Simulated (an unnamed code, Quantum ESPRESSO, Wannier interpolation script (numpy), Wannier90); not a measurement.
**Berry curvature and Hall response of FeCo**

How large a transverse current does the Berry curvature of FeCo drive, and how does it follow the filling?

Method: PBEsol, plane waves, spinors with spin–orbit coupling; Wannier interpolation on the unnamed code's states.

## 1. The structure

It takes space group Cmmm (No. 65, orthorhombic). The conventional cell has a = 2.833 Å, b = 4.014 Å, c = 3.995 Å, α = 90.00°, β = 90.00°, γ = 90.00°. Fe has 4 Co at 2.45 Å and 4 Fe at 2.46 Å nearest. Co has 4 Fe at 2.45 Å and 4 Co at 2.46 Å nearest. Farther neighbours are not listed.

The cell is taken from the Materials Project. The cell comes from a database of computed structures and need not be a phase that has been made.

## 2. SCF on spinors

Without spin–orbit coupling the anomalous Hall conductivity of a collinear magnet vanishes, so the run uses two-component states. It also sets the energy scale for the windows of the Wannier step. With the coupling on, the direction of the moments lowers the symmetry and decides which components may be finite. A path through the zone is solved too, as a test for the model.

Starting order: parallel moments, majority spin along (0.00, 0.00, 1.00).

Input file input.yaml:

```yaml
crystal:
  lattice:
    - [1.41672541, -2.00724855, 0.0]
    - [1.41672541, 2.00724855, 0.0]
    - [0.0, 0.0, 3.99452023]
  atoms:
    - { symbol: Fe, position: [0.5, 0.5, 0.5], spin: 2.8, spin_axis: [0.0, 0.0, 1.0] }
    - { symbol: Co, position: [0.0, 0.0, 0.0], spin: 2.0, spin_axis: [0.0, 0.0, 1.0] }
kpoints:
  mp_grid: { grid: [9, 9, 5] }
  band_path:
    path:
      - [0.0, 0.0, 0.0]
      - [-0.5, 0.5, 0.0]
      - [-0.3745400597, 0.6254599403, 0.0]
      - [0.3745400597, 0.3745400597, 0.0]
      - [0.0, 0.0, 0.0]
      - [0.0, 0.0, 0.5]
    npoints: 15
scf:
  occupations: { method: fermi_dirac, width: 0.05 }
  n_extra_bands: 21
  max_iter: 120
hamiltonian:
  xc: pbesol
  pseudopotentials: { kind: nc_fr }
magnetization:
  noncollinear: true
  spin_orbit: true
basis:
  ecutwfc: 1040.0
output:
  write_bands: true
  eigenvalues: true
checkpoint:
  write: ck
```

Launch:

```sh
dft run input.yaml --threads 2 --pin off --max-ram 6144MiB --backend cpu --events-out ev --progress --plain --runs-dir out
```

Numbers of over 12 decimals in the logs are rounded to 6 here.

Output:

```text
Warning: basis.ecutwfc = 1040 eV is below the records' recommended 1306.14654 eV, and the density's cutoff is lower with it unless basis.ecutrho_ratio is high enough to keep the records' density cutoff: compare with a run at a higher cutoff
scf.n_extra_bands = 21 over 33 filled bands (N_el = 33.0): the run solves 54 bands
Engine: dft, aarch64-unknown-linux-gnu
Pseudopotentials: kind: nc_fr
Pseudopotential: Fe, nc_fr, valence charge 16, recommended cutoff 1224.512381 eV (normal), Fe.nc_fr.paw (PseudoDojo's, or run here from an input of PseudoDojo's: the run reads no file of this project's for it)
Pseudopotential: Co, nc_fr, valence charge 17, recommended cutoff 1306.14654 eV (normal), Co.nc_fr.paw (PseudoDojo's, or run here from an input of PseudoDojo's: the run reads no file of this project's for it)
Functional definition: PBEsol
  exchange = pbesol_x
  correlation = pbesol_c
Crystal: 2 atoms, lattice volume = 22.719 Å³
Basis set: ecut = 1040 eV, 1741 PW (Γ)
Bands: 54, of which v1, the nominal top of the filled ones, is band 33 counted from 1 (32 counted from 0)
Symmetry: 4 space group operations + 4 with time reversal
Magnetic group: BNS 65.485 (UNI 583), of the structure as read, at distance tolerance 2.8e-5 Å
k-points: 75 of 405 (time reversal used)
Projection manifold: j_resolved (fully-relativistic pseudo-atomic orbitals)
Non-local potential: Fe, projectors of the file, l = 0: 2, l = 1: 4, l = 2: 4
Non-local potential: Co, projectors of the file, l = 0: 2, l = 1: 4, l = 2: 4
Initial density: superposition of atomic densities (chi_scale 0.1, normalization cell)
Starting moments: Σ|m| = 4.8 μB on 2 of 2 sites
Initial wavefunctions: pseudopotential atomic-orbital guess
Functional: x = pbesol(κ = 0.804, μ = 0.123457), c = pbesol(β = 0.046)
iter 1 solved again at ethr=1.11e-3 eV; its pass at ethr=3.10e-3 eV (dr2=3.68e-1 eV) is discarded
SCF iter   1: F=—  HF=-7564.540155 eV  |F-HF|=—  |Δ(HF+E_count)|=         —  Δρ=1.71e-1  dr2=3.83e-1  dr2_m=1.53e0  ethr=1.11e-3  |M|=4.28e0 ∫|m|=4.33e0 μB  |m|>n=0.0e0 m-floor=0.0e0 τ_xc=0.0e0 mc-row=0.0e0  β_m=0.30  ⟨swp⟩=2.9  Hψ=30245  notcnv=0
preconditioner: auto → none  [metal: Δε(μ)=0.015 eV  Ē_g=13.883 eV  σ=0.050 eV  W_gap=0.08  n_scr=6 (ndim 8)  ℏωp=32.1 eV  f_vac=0.000  D(μ)=2.22/eV (n_scr^D=30)  sad-step TF]
SCF iter   2: F=—  HF=-7564.629776 eV  |F-HF|=—  |Δ(HF+E_count)|=   8.96e-2  Δρ=1.23e-1  dr2=1.40e-1  dr2_m=7.89e-1  ethr=1.11e-3  |M|=4.30e0 ∫|m|=4.39e0 μB  |m|>n=0.0e0 m-floor=0.0e0 τ_xc=1.2e-3 mc-row=0.0e0  β_m=0.30  ⟨swp⟩=2.0  Hψ=5650  notcnv=0  defer=2
SCF iter   3: F=—  HF=-7564.754398 eV  |F-HF|=—  |Δ(HF+E_count)|=   1.25e-1  Δρ=9.39e-2  dr2=1.12e0  dr2_m=4.59e-1  ethr=4.25e-4  |M|=4.23e0 ∫|m|=4.35e0 μB  |m|>n=0.0e0 m-floor=0.0e0 τ_xc=2.2e-3 mc-row=0.0e0  β_m=0.30  ⟨swp⟩=2.8  Hψ=7312  notcnv=0  defer=616
SCF iter   4: F=—  HF=-7564.745468 eV  |F-HF|=—  |Δ(HF+E_count)|=   8.93e-3  Δρ=6.51e-2  dr2=7.76e-3  dr2_m=2.20e-1  ethr=4.25e-4  |M|=4.28e0 ∫|m|=4.43e0 μB  |m|>n=0.0e0 m-floor=0.0e0 τ_xc=2.9e-3 mc-row=0.0e0  β_m=1.00  ⟨swp⟩=2.2  Hψ=4769  notcnv=0  defer=826
SCF iter   5: F=—  HF=-7564.815779 eV  |F-HF|=—  |Δ(HF+E_count)|=   7.03e-2  Δρ=1.74e-2  dr2=4.14e-2  dr2_m=1.59e-2  ethr=2.35e-5  |M|=4.30e0 ∫|m|=4.54e0 μB  |m|>n=0.0e0 m-floor=0.0e0 τ_xc=3.6e-3 mc-row=0.0e0  β_m=1.00  ⟨swp⟩=2.8  Hψ=7642  notcnv=0  defer=835
SCF iter   6: F=—  HF=-7564.818645 eV  |F-HF|=—  |Δ(HF+E_count)|=   2.87e-3  Δρ=7.18e-3  dr2=1.18e-2  dr2_m=1.32e-3  ethr=2.35e-5  |M|=4.31e0 ∫|m|=4.57e0 μB  |m|>n=0.0e0 m-floor=0.0e0 τ_xc=4.5e-3 mc-row=0.0e0  β_m=1.00  ⟨swp⟩=1.9  Hψ=4411  notcnv=0  defer=844
SCF iter   7: F=—  HF=-7564.828301 eV  |F-HF|=—  |Δ(HF+E_count)|=   9.66e-3  Δρ=2.66e-2  dr2=1.90e-1  dr2_m=1.50e-2  ethr=2.35e-5  |M|=4.29e0 ∫|m|=4.55e0 μB  |m|>n=0.0e0 m-floor=0.0e0 τ_xc=5.2e-3 mc-row=0.0e0  β_m=0.30  ⟨swp⟩=2.1  Hψ=5163  notcnv=0  defer=844
SCF iter   8: F=—  HF=-7564.818439 eV  |F-HF|=—  |Δ(HF+E_count)|=   9.86e-3  Δρ=1.94e-3  dr2=2.77e-5  dr2_m=2.19e-4  ethr=2.35e-5  |M|=4.31e0 ∫|m|=4.57e0 μB  |m|>n=0.0e0 m-floor=0.0e0 τ_xc=5.5e-3 mc-row=0.0e0  β_m=1.00  ⟨swp⟩=1.7  Hψ=4945  notcnv=0  defer=839
SCF iter   9: F=—  HF=-7564.818507 eV  |F-HF|=—  |Δ(HF+E_count)|=   6.77e-5  Δρ=6.79e-4  dr2=2.18e-5  dr2_m=3.83e-5  ethr=8.39e-8  |M|=4.31e0 ∫|m|=4.58e0 μB  |m|>n=0.0e0 m-floor=0.0e0 τ_xc=6.0e-3 mc-row=0.0e0  β_m=1.00  ⟨swp⟩=2.0  Hψ=5987  notcnv=0  defer=838
SCF iter  10: F=—  HF=-7564.818514 eV  |F-HF|=—  |Δ(HF+E_count)|=   6.78e-6  Δρ=3.11e-4  dr2=5.76e-6  dr2_m=1.09e-5  ethr=6.62e-8  |M|=4.31e0 ∫|m|=4.58e0 μB  |m|>n=0.0e0 m-floor=0.0e0 τ_xc=6.3e-3 mc-row=0.0e0  β_m=0.30  ⟨swp⟩=2.0  Hψ=4163  notcnv=0  defer=838
Mixer restart at iter 10: flushing history
spin-set hold released at iteration 10 (site moments contracting): the magnetisation degrees of freedom join the quasi-Newton model from the next iteration; the mixer history was flushed
SCF iter  11: F=—  HF=-7564.818520 eV  |F-HF|=—  |Δ(HF+E_count)|=   5.89e-6  Δρ=5.77e-4  dr2=9.05e-5  dr2_m=1.23e-5  ethr=1.74e-8  |M|=4.31e0 ∫|m|=4.58e0 μB  |m|>n=0.0e0 m-floor=0.0e0 τ_xc=6.6e-3 mc-row=0.0e0  β_m=0.24  ⟨swp⟩=2.0  Hψ=4281  notcnv=0  defer=838  recentre
SCF iter  12: F=—  HF=-7564.818518 eV  |F-HF|=—  |Δ(HF+E_count)|=   1.52e-6  Δρ=4.65e-4  dr2=5.88e-5  dr2_m=9.27e-6  ethr=1.74e-8  |M|=4.31e0 ∫|m|=4.58e0 μB  |m|>n=0.0e0 m-floor=0.0e0 τ_xc=6.6e-3 mc-row=0.0e0  β_m=0.04  ⟨swp⟩=2.1  Hψ=4646  notcnv=0  defer=838
SCF iter  13: F=—  HF=-7564.818516 eV  |F-HF|=—  |Δ(HF+E_count)|=   2.46e-6  Δρ=2.07e-4  dr2=2.45e-7  dr2_m=4.74e-6  ethr=1.74e-8  |M|=4.31e0 ∫|m|=4.58e0 μB  |m|>n=0.0e0 m-floor=0.0e0 τ_xc=6.8e-3 mc-row=0.0e0  β_m=0.12  ⟨swp⟩=1.8  Hψ=3743  notcnv=0  defer=838
SCF iter  14: F=—  HF=-7564.818517 eV  |F-HF|=—  |Δ(HF+E_count)|=   1.55e-6  Δρ=7.53e-5  dr2=7.34e-8  dr2_m=6.06e-7  ethr=3.03e-10  |M|=4.31e0 ∫|m|=4.58e0 μB  |m|>n=0.0e0 m-floor=0.0e0 τ_xc=7.4e-3 mc-row=0.0e0  β_m=0.40  ⟨swp⟩=9.6  Hψ=18992  notcnv=0
SCF iter  15: F=-7564.818517 eV  HF=-7564.818518 eV  |F-HF|=6.08e-8  |Δ(HF+E_count)|=   2.00e-7  Δρ=3.55e-5  dr2=8.10e-8  dr2_m=1.48e-8  ethr=2.23e-10  |M|=4.31e0 ∫|m|=4.58e0 μB  |m|>n=0.0e0 m-floor=0.0e0 τ_xc=7.7e-3 mc-row=0.0e0  ⟨swp⟩=3.3  Hψ=9619  notcnv=0
SCF 1 converged in 15 iterations: F = -7564.818517 eV  dr2 = 8.10e-8
NSCF: frozen V_eff on 76 k-points
SCF converged after 15 iterations
Magnetization: |M| = 4.3116 μB,  M = (+0.0000, -0.0000, +4.3116) μB
Absolute magnetization: 4.5781 μB (∫|m|)
  site 0: m = (-0.0000, +0.0000, +2.6187) μB, |m| = 2.6187 μB  (R = 1.01 Å)
  site 1: m = (-0.0000, +0.0000, +1.7984) μB, |m| = 1.7984 μB  (R = 1.01 Å)
Free energy (F): -7564.818517 eV
Harris-Foulkes:  -7564.818518 eV  (|F-HF|=6.08e-8)
Internal energy: -7564.803182 eV  (E = F + TS)
E sigma→0 (E₀):  -7564.810850 eV
Entropy (-TS):   -0.015336 eV (-7.668 meV/atom)
Fermi energy:    18.593464 eV
--- Per-component energies (eV) ---
  E_band       = -466.330353
  E_kinetic    = 3400.522476
  E_local      = -5861.470543  (includes V_loc(G=0)·N_el)
  E_nonlocal   = -705.238453
  E_hartree    = 1876.596317
  E_xc         = -1235.977289
  E_vxc        = -1053.332652  (∫ρ·V_xc dr)
  E_ewald      = -5039.235690
  E_smearing   = -0.015336  (= −TS)
  E_closure    = -0.000000  (closes the sum)
  Σ components = -7564.818517   (vs F -7564.818517, Δ=0.00e0)
--- Band table (eV; the first three rows and the last of 75) ---
  k-point 0: bands = [... 29 lower, 17.5077, 17.5952, 17.7917, 18.1681, 18.4944, 18.5953, 18.9406, 18.9656, ... 17 higher]
  k-point 1: bands = [... 29 lower, 17.2382, 17.4635, 17.6821, 17.7096, 17.8435, 17.9252, 18.8725, 18.9582, ... 17 higher]
  k-point 2: bands = [... 29 lower, 16.9742, 17.0124, 17.1849, 17.4736, 17.7469, 18.1866, 18.6172, 18.9457, ... 17 higher]
  k-point 74: bands = [... 29 lower, 17.6568, 18.1734, 18.2779, 18.7112, 19.2843, 19.5723, 20.8925, 20.9960, ... 17 higher]
```

It took 90 s on 2 threads of Arm Neoverse V1, shared host; peak memory 0.69 GiB.

The column dr2 measures how far the density is from self-consistency, as an energy; F and HF (Harris–Foulkes) agree once it is small.

This step gave:

| Item | Value |
| --- | --- |
| Fermi energy | 18.59 eV |
| magnetization | 4.312 μB |

Spin moment about the atom, smooth weight 0.5 Å wide by atom:

```
atom  x (μB)  y (μB)  z (μB)  size
 Fe1    0.00    0.00    2.54  2.54
 Co2    0.00    0.00    1.76  1.76
```

The run ends ferromagnetic, in the typed pattern.

The cutoff lies under the one recommended for these potentials, to save time; total energies need not be converged at it.

## 3. The Wannier set

Hall sums need up to millions of k-points, far too many to solve directly. Wannier functions carry the Hamiltonian from a coarse mesh to any point. States in the frozen window are kept exactly on the mesh, and the wide outer window gives the s and p orbitals states to project on.

Trial orbitals: Fe 4s, Fe 4p, Fe 3d, Co 4s, Co 4p and Co 3d (36 spinor functions). The windows are counted from the Fermi energy of the run before: outer to 48.0 eV above it, frozen to 3.0 eV.

input.yaml, the sections that differ from step 2:

```yaml
kpoints:
  mp_grid: { grid: [9, 9, 5] }
checkpoint:
  read: ck
  post_process_only: true
output:
  wannier:
    kmesh: [6, 6, 4]
    projections:
      - { species: Fe, l: s, shell: 4 }
      - { species: Fe, l: p, shell: 4 }
      - { species: Fe, l: d, shell: 3 }
      - { species: Co, l: s, shell: 4 }
      - { species: Co, l: p, shell: 4 }
      - { species: Co, l: d, shell: 3 }
    seedname: w
    disentanglement:
      window: [9.36, 66.59]
      frozen_window: [9.36, 21.59]
      conv_tol: 1.0e-07
      mix: 1.0
    minimise: true
    conv_tol: 1.0e-05
    max_iter: 1500
    write_tb: true
    ahc: { kmesh: [18, 18, 12], sigma_tolerance_s_per_cm: 10.0 }
# crystal, scf, hamiltonian, magnetization, basis: as in step 2
```

Output:

```text
[...]
Fe: the file doesn't list 4p, so it is added from the neutral free atom
Co: the file doesn't list 4p, so it is added from the neutral free atom
[...]
Crystal: 2 atoms, lattice volume = 22.719 Å³
Basis set: ecut = 1040 eV, 1741 PW (Γ)
Bands: 54, of which v1, the nominal top of the filled ones, is band 33 counted from 1 (32 counted from 0)
Symmetry: 4 space group operations + 4 with time reversal
[...]
k-points: 75 of 405 (time reversal used)
Projection manifold: j_resolved (fully-relativistic pseudo-atomic orbitals)
[...]
Stability of the state it starts from, as read at its close in the noncollinear treatment: not read negative (Ritz values of 1 − χ₀K, real part plus size of imaginary part, from 0.69 to 5.8, by its mixing steps under the symmetry group of the SCF that read it)
Starting moments: Σ|m| = 4.8 μB on 2 of 2 sites; this step starts from the density that it was given
[...]
NSCF: frozen V_eff on 75 k-points
SCF 1: post-processed at a frozen density
[...]
WARN: eigensolver did not converge (k=2): 4 band(s) unlocked after 20 sweeps at ethr=2.15e-12 eV (storage-precision floor; scheduled 1.00e-12 eV) (lowest unlocked band 49, counted from 0; max residual 3.88e-5 eV among the unlocked bands, 3.88e-5 eV over every band; other slots of this pass that fall short are told together in one closing line; warning suppressed until the next SCF loop or pass starts)
WARN: eigensolver did not converge in 19 slots of this pass, the one above among them; of largest residual over every band (k=41): 2 band(s) unlocked (lowest unlocked band 52, counted from 0; max residual 8.00e-2 eV among the unlocked bands, 8.00e-2 eV over every band); of lowest unlocked band (k=2): band 49
the Wannier pass solved 42 of the 144 points of its mesh, and has the states at the others by symmetry: states obtained by the crystal's operations at points that were solved too leave a residual of 7.47e-13 eV (read by the count's bands and the next), within 1.11e-5 eV
[...]
post-processed at a frozen density (a non-self-consistent diagonalisation pass)
Frozen density: held to its close (this run's Kohn–Sham map moves it by 1.001 times the closing residual that it is held to, a close tighter than 2.5e-8 e/Å³ being held as that figure; up to 4 times is held)
Magnetization: |M| = 4.3116 μB,  M = (-0.0000, +0.0000, +4.3116) μB
Absolute magnetization: 4.5781 μB (∫|m|)
  site 0: m = (+0.0000, +0.0000, +2.6187) μB, |m| = 2.6187 μB  (R = 1.01 Å)
  site 1: m = (+0.0000, -0.0000, +1.7984) μB, |m| = 1.7984 μB  (R = 1.01 Å)
Free energy (F): -7564.818517 eV
[...]
Internal energy: -7564.803182 eV  (E = F + TS)
E sigma→0 (E₀):  -7564.810850 eV
Entropy (-TS):   -0.015336 eV (-7.668 meV/atom)
Fermi energy:    18.593464 eV
[...]
--- Band table (eV; the first three rows and the last of 75) ---
  k-point 0: bands = [... 29 lower, 17.5077, 17.5952, 17.7917, 18.1681, 18.4944, 18.5953, 18.9406, 18.9656, ... 17 higher]
  k-point 1: bands = [... 29 lower, 17.2382, 17.4635, 17.6821, 17.7096, 17.8435, 17.9252, 18.8725, 18.9582, ... 17 higher]
  k-point 2: bands = [... 29 lower, 16.9742, 17.0124, 17.1849, 17.4736, 17.7469, 18.1866, 18.6172, 18.9457, ... 17 higher]
  k-point 74: bands = [... 29 lower, 17.6568, 18.1734, 18.2779, 18.7112, 19.2843, 19.5723, 20.8925, 20.9960, ... 17 higher]
Wannier search: line search 1 of at most 1500: gauge-dependent spread (as the search counts it) 12.7274970 Å², largest recent change 5.0e0 Å² and fall left 3.8e-2 Å² against conv_tol 1.0e-5 Å², 0 stops escaped
WARN: <dir> 1208 periodic images of 1200 elements of H(R) lie 4.88e-4 to 1.95e-3 Å beyond their element's nearest image, near the 9.77e-4 Å window within which an element is shared among its images; whether they share it moves the interpolated H(k) by 3.4e-2 eV (Frobenius norm, root mean square over the Brillouin zone); at the model's own mesh points H(k) does not change
```

Elapsed: 6.7 min, on 2 threads; peak memory 1.7 GiB; 13 min of CPU time.

This step gave:

```yaml
gauge_invariant_spread: 20.13 Å²
total_spread: 24.98 Å²
line_searches_of_the_spread: 46
subspace_iterations: 46
mean_miss_of_frozen_states_between_mesh_points: 0.004449 eV
```

w.ahc.toml

```text
mesh = [18, 18, 12]
sigma_tolerance_s_per_cm = 10.0
# the errors of sigma are of its sum over the zone: they say nothing of the Wannier model that is summed
dis_n_iter = 46
dis_converged = true
minimise_n_iter = 46
minimise_converged = true
minimise_end = "settled"
b_vectors_match_mmn = true
fermi_source = "both-meshes"

[[fermi]]
fermi_ev = 18.5792
sigma_source = "wannier-interpolation"
sigma_s_per_cm = [1.0958, -0.9631, -797.6397]

[fermi.scan]
fermi_ev = 18.5792
bz_sum = "stratified"
sigma_s_per_cm = [1.0958, -0.9631, -797.6397]
sigma_error_s_per_cm = [3.9605, 3.8994, 4.6974]
stratified_sigma_s_per_cm = [1.0958, -0.9631, -797.6397]
stratified_standard_error_s_per_cm = [3.9605, 3.8994, 4.6974]
near_crossing_error_s_per_cm = 9.8282
filled_states_min_max = [15, 21]
cells_refined = 1279

[fermi.scan.terms_ang2]
omega_bar = [-0.0000, -0.0000, -0.0017]
d_a = [0.0003, 0.0000, 0.0044]
d_d = [-0.0013, 0.0008, 0.7417]
```

The run warns that some states missed the solver's threshold; the test on the path below shows whether that reached the model.

(Continued in part 2 of 3.)

[Logs and program files are shortened in this print: banners, set-up blocks, solver, clock and traceback lines can be left out without a mark of their own.]

[Logs are printed without paths, hosts, clocks, repeated set-up lines and the standing remarks that a program may print on its own settings, such as how far it seeks lower states.]

[Hosts, paths, dates, database ids (printed as entryN), source tags and the programs' standing remarks are cut or masked in the printed files.]

[Where a cell is said to come from a database of computed structures, the database is the Materials Project.]

[Lattice constants of own cells that a recipe calls measured were typed without a cited source.]

[This study's Quantum ESPRESSO runs used version 7.5.]
